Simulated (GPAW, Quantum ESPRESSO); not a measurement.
# CaIn (Pm-3m): the In K absorption edge, part 3 of 4

Aim: the In K edge of CaIn (Pm-3m) by two routes, a Lanczos recursion (XSpectra) and a sum over empty bands (GPAW), to see which features are robust.

Quantum ESPRESSO 7.5 and GPAW 26.7.0; core-hole supercells, plane-wave PAW LDA.

So far. Step 7 (Spectrum with XCH, In atom 1 (Quantum ESPRESSO)): Main maxima below 30 eV (height): 7.1 eV (1.11) and 26.3 eV (0.98).  Step 8 (The field without a hole (GPAW)): The mesh shows no gap, so the system is treated as a metal and the core electron is put at the Fermi level (neutral cell).

## Step 9: Spectrum without a core hole, In atom 1 (GPAW)

Level of this step: X-ray absorption from dipole matrix elements to empty bands, plane-wave PAW LDA (GPAW).

This cheap baseline ignores the attraction of the hole: it shows the absorber's empty states as they are in the ground state. The data set with a hole of occupation 0 only carries the core orbital.

Contents of xas.py:

```python
import numpy as np
from ase import Atoms
from ase.parallel import parprint, paropen
from gpaw import GPAW, PW, FermiDirac, Mixer, MixerDif, setup_paths
from gpaw.test import gen
setup_paths.insert(0, '.')
gen('In', name='nch1s', xcname='LDA', corehole=(1, 0, 0), write_xml=True)
from gpaw.mpi import world
world.barrier()

atoms = Atoms('InCa',
    cell=[[3.84336532, 0, 0],
     [0, 3.84336532, 0],
     [0, 0, 3.84336532]],
    scaled_positions=[[0.5, 0.5, 0.5],
     [0, 0, 0]],
    pbc=True)
atoms.calc = calc = GPAW(legacy_gpaw=True, mode=PW(500, force_complex_dtype=True), xc='LDA', setups={0: 'nch1s'},
    kpts={'size': (9, 9, 9), 'gamma': True}, occupations=FermiDirac(0.1),
    charge=0, mixer=Mixer(0.1, 5, 50), maxiter=150,
    convergence={'density': 0.0001, 'eigenstates': 1e-6}, txt='scf.txt')
energy = atoms.get_potential_energy() + calc.get_reference_energy()
ef = calc.get_fermi_level()
out = dict(energy=energy, fermi=ef, forces=atoms.get_forces().tolist())
parprint(f'all-electron energy {energy:.4f} eV, Fermi level {ef:.4f} eV')
ev = np.array([[calc.get_eigenvalues(k, s) for k in range(len(calc.get_ibz_k_points()))] for s in range(calc.get_number_of_spins())])
out['homo'], out['lumo'], out['counts'] = ev[ev < ef].max(), ev[ev > ef].min(), sorted(set((ev < ef).sum((0, 2)).tolist()))
out['filled'] = (ev[:, 0] < ef).sum(1).tolist()

from ase.units import Ha
from gpaw.xas import dipole_matrix_elements
nb = int(calc.get_number_of_electrons() / 2) + 37
top = nb
nscf = calc.fixed_density(kpts={'size': (8, 8, 8), 'gamma': True},
    convergence={'eigenstates': 1.0}, txt='nscf.txt')
nscf.diagonalize_full_hamiltonian(nbands=nb)
cell = atoms.cell.array
ops = [cell.T @ U.T @ np.linalg.inv(cell.T) for U in nscf.wfs.kd.symmetry.op_scc]
E = np.arange(-25, 34, 0.1)
fwhm = np.interp(E, [4, 25], [7.91, 7.91])
Y, X, zero, highest = 0, 0, 1e9, 1e9
for spin in range(nscf.get_number_of_spins()):
    wfs = nscf.wfs
    A = dipole_matrix_elements(wfs.setups[0])
    eps = np.zeros((wfs.kd.nibzkpts, nb))
    d = np.zeros((3, A.shape[1], wfs.kd.nibzkpts, nb), complex)
    for kpt in wfs.kpt_u:
        if kpt.s == spin and 0 in kpt.P_ani:
            eps[kpt.k] = kpt.eps_n * Ha
            d[:, :, kpt.k] = (kpt.weight * wfs.nspins / 2) ** 0.5 * np.inner(A, kpt.P_ani[0])
    world.sum(eps)
    world.sum(d)
    T = np.einsum('amkn,bmkn->abkn', d, d.conj()).real
    T = sum(np.einsum('ai,ijkn,bj->abkn', R, T, R) for R in ops) / len(ops)
    empty = eps > ef
    zero, highest = min(zero, eps[empty].min()), min(highest, eps[:, top - 1].min())
    lines = [(eps, T, empty)] if spin == 0 else lines + [(eps, T, empty)]
for eps, T, empty in lines:
    f = np.einsum('aakn->akn', T).reshape(3, -1)
    x = eps.ravel() - zero
    w = np.interp(x, E, fwhm) / 2.35482
    g = np.exp(-0.5 * ((E[:, None] - x) / w) ** 2) / (w * (2 * np.pi) ** 0.5)
    Y = Y + (f * empty.ravel()) @ g.T
    X = X + (f * ~empty.ravel()) @ g.T
out.update(E=E.round(2).tolist(), xas=Y.tolist(), xes=X.tolist(), zero=zero, valid=highest - zero, nk=len(eps), nb=nb)
for i in range(0, len(E), 10):
    parprint(f'{E[i]:7.2f}', *(f'{v:10.3e}' for v in Y[:, i]))
import json
with paropen('out.json', 'w') as f:
    json.dump(out, f)
```

On the command line:

```bash
$ OMP_NUM_THREADS=1 mpirun -n 4 gpaw python xas.py
```

Numbers of over 12 decimals in the logs are rounded to 6 here.

Output:

```text
Input parameters:
  convergence: {density: 0.0001,
                eigenstates: 1e-06}
  kpts: {gamma: True,
         size: (9, 9, 9)}
  maxiter: 150
  mixer: {backend: pulay,
          beta: 0.1,
          method: separate,
          nmaxold: 5,
          weight: 50}
  mode: {ecut: 500.0,
         force_complex_dtype: True,
         name: pw}
  occupations: {fixmagmom: False,
                name: fermi-dirac,
[...]
*d    :     0.311949
--------------------------------

Diagonalizing with gridspacing h=0.050

state   all-electron     PAW
-------------------------------
5s:      -0.311406    -0.312130
5p:      -0.099218    -0.099945
4d:      -0.688051    -0.689005
*f:                    0.063553
-------------------------------
all-electron energy -178307.5434 eV, Fermi level 5.5692 eV
[...]
32.00  1.391e-08  1.391e-08  1.391e-08
  33.00  1.186e-08  1.186e-08  1.186e-08
[key lines of the parts left out:]
Converged after 12 iterations.
Dipole moment: (-0.000000, -0.000000, 0.000000) |e|*Ang
Free energy:     -6.858010
Fermi level: 5.56919
```

Hardware: 4 MPI ranks of Arm Neoverse V2, shared host.

The In K spectrum, In atom 1, no core hole (energy from the lowest empty level; intensity scaled to a mean of 1 over the first 20 eV):

```tsv
E (eV)	intensity
-2.0	0.28
-1.5	0.33
-1.0	0.39
-0.5	0.44
0.0	0.50
0.5	0.57
1.0	0.63
1.5	0.69
2.0	0.74
2.5	0.80
3.0	0.85
3.5	0.90
4.0	0.95
4.5	0.99
5.0	1.03
5.5	1.07
6.0	1.10
6.5	1.12
7.0	1.14
7.5	1.15
8.0	1.15
8.5	1.16
9.0	1.15
9.5	1.14
10.0	1.13
10.5	1.12
11.0	1.10
11.5	1.09
12.0	1.07
12.5	1.06
13.0	1.05
13.5	1.04
14.0	1.03
14.5	1.03
15.0	1.02
15.5	1.02
16.0	1.02
16.5	1.02
17.0	1.01
17.5	1.01
18.0	1.01
18.5	1.00
19.0	1.00
19.5	0.99
20.0	0.98
20.5	0.98
21.0	0.97
21.5	0.97
22.0	0.96
22.5	0.96
23.0	0.97
23.5	0.97
24.0	0.98
24.5	0.99
25.0	1.00
25.5	1.01
26.0	1.02
26.5	1.02
27.0	1.03
27.5	1.03
28.0	1.03
28.5	1.02
29.0	1.00
29.5	0.98
30.0	0.95
```

Main maxima below 26 eV (height): 8.2 eV (1.16). 

The same matrix elements for filled bands give the In K emission of In atom 1 (ground-state approximation; energy from the lowest empty level, largest value 1):

```tsv
E (eV)	emission
-24.00	0.00
-23.25	0.00
-22.50	0.00
-21.75	0.00
-21.00	0.00
-20.25	0.00
-19.50	0.00
-18.75	0.00
-18.00	0.00
-17.25	0.00
-16.50	0.00
-15.75	0.00
-15.00	0.00
-14.25	0.00
-13.50	0.00
-12.75	0.01
-12.00	0.01
-11.25	0.02
-10.50	0.04
-9.75	0.06
-9.00	0.10
-8.25	0.15
-7.50	0.22
-6.75	0.31
-6.00	0.41
-5.25	0.53
-4.50	0.66
-3.75	0.78
-3.00	0.89
-2.25	0.96
-1.50	1.00
-0.75	0.99
0.00	0.93
0.75	0.84
1.50	0.72
2.25	0.59
3.00	0.46
```

Emission maxima: -1.4 eV (1.00).

## Step 10: Supercell without a hole, the energy reference (GPAW)

Total energies of two programs can't be mixed, so the cell and mesh of GPAW's hole run get a reference energy of their own.

Contents of scf.py:

```python
import numpy as np
from ase import Atoms
from ase.parallel import parprint, paropen
from gpaw import GPAW, PW, FermiDirac, Mixer, MixerDif, setup_paths
from gpaw.test import gen
setup_paths.insert(0, '.')
gen('In', name='nch1s', xcname='LDA', corehole=(1, 0, 0), write_xml=True)
from gpaw.mpi import world
world.barrier()

atoms = Atoms('In2Ca2',
    cell=[[3.84336532, 0, 3.84336532],
     [0, 3.84336532, 3.84336532],
     [-3.84336532, -3.84336532, 0]],
    scaled_positions=[[0.25, 0.25, 0.75],
     [0.75, 0.75, 0.25],
     [0, 0, 0],
     [0.5, 0.5, 0.5]],
    pbc=True)
atoms.calc = calc = GPAW(legacy_gpaw=True, mode=PW(500, force_complex_dtype=True), xc='LDA', setups={0: 'nch1s'},
    kpts={'size': (6, 6, 6), 'gamma': True}, occupations=FermiDirac(0.1),
    charge=0, mixer=Mixer(0.1, 5, 50), maxiter=150,
    convergence={'density': 0.0001, 'eigenstates': 1e-6}, txt='scf.txt')
energy = atoms.get_potential_energy() + calc.get_reference_energy()
ef = calc.get_fermi_level()
out = dict(energy=energy, fermi=ef, forces=atoms.get_forces().tolist())
parprint(f'all-electron energy {energy:.4f} eV, Fermi level {ef:.4f} eV')
ev = np.array([[calc.get_eigenvalues(k, s) for k in range(len(calc.get_ibz_k_points()))] for s in range(calc.get_number_of_spins())])
out['homo'], out['lumo'], out['counts'] = ev[ev < ef].max(), ev[ev > ef].min(), sorted(set((ev < ef).sum((0, 2)).tolist()))
out['filled'] = (ev[:, 0] < ef).sum(1).tolist()
import json
with paropen('out.json', 'w') as f:
    json.dump(out, f)
```

On the command line:

```bash
$ OMP_NUM_THREADS=1 mpirun -n 4 gpaw python scf.py
```

Output:

```text
Input parameters:
  convergence: {density: 0.0001,
                eigenstates: 1e-06}
  kpts: {gamma: True,
         size: (6, 6, 6)}
  maxiter: 150
  mixer: {backend: pulay,
          beta: 0.1,
          method: separate,
          nmaxold: 5,
          weight: 50}
  mode: {ecut: 500.0,
         force_complex_dtype: True,
         name: pw}
  occupations: {fixmagmom: False,
                name: fermi-dirac,
[...]
*s    :     0.688594
5p(1) :    -0.099218     1.008179
*p    :     0.900782
4d(10):    -0.688051     0.308169
*d    :     0.311949
--------------------------------

Diagonalizing with gridspacing h=0.050

state   all-electron     PAW
-------------------------------
5s:      -0.311406    -0.312130
5p:      -0.099218    -0.099945
4d:      -0.688051    -0.689005
*f:                    0.063553
-------------------------------
all-electron energy -356615.0922 eV, Fermi level 5.5684 eV
[key lines of the parts left out:]
Converged after 12 iterations.
Dipole moment: (-0.000000, -0.000000, -0.000000) |e|*Ang
Free energy:    -13.720438
Fermi level: 5.56839
```

Reference energy: -356615.092 eV with the cores included.

[end of part 3 of 4]

[Banner, clock and machine lines of the logs are left out without a mark of their own.]

[Logs are printed without paths, hosts, clocks, repeated set-up lines and the standing remarks that a program may print on its own settings, such as how far it seeks lower states.]

[Hosts, paths, dates, database ids (printed as entryN), source tags and the programs' standing remarks are cut or masked in the printed files.]

[Lists of maxima count a maximum above −3 eV only where it reaches 4 % of the highest in the window and stands out from its surroundings by 2 % of it (1.5 % where it reaches 55 %); shoulders and weaker maxima are passed over, and of the rest the first, up to two pre-edge ones and the few strongest are named.]
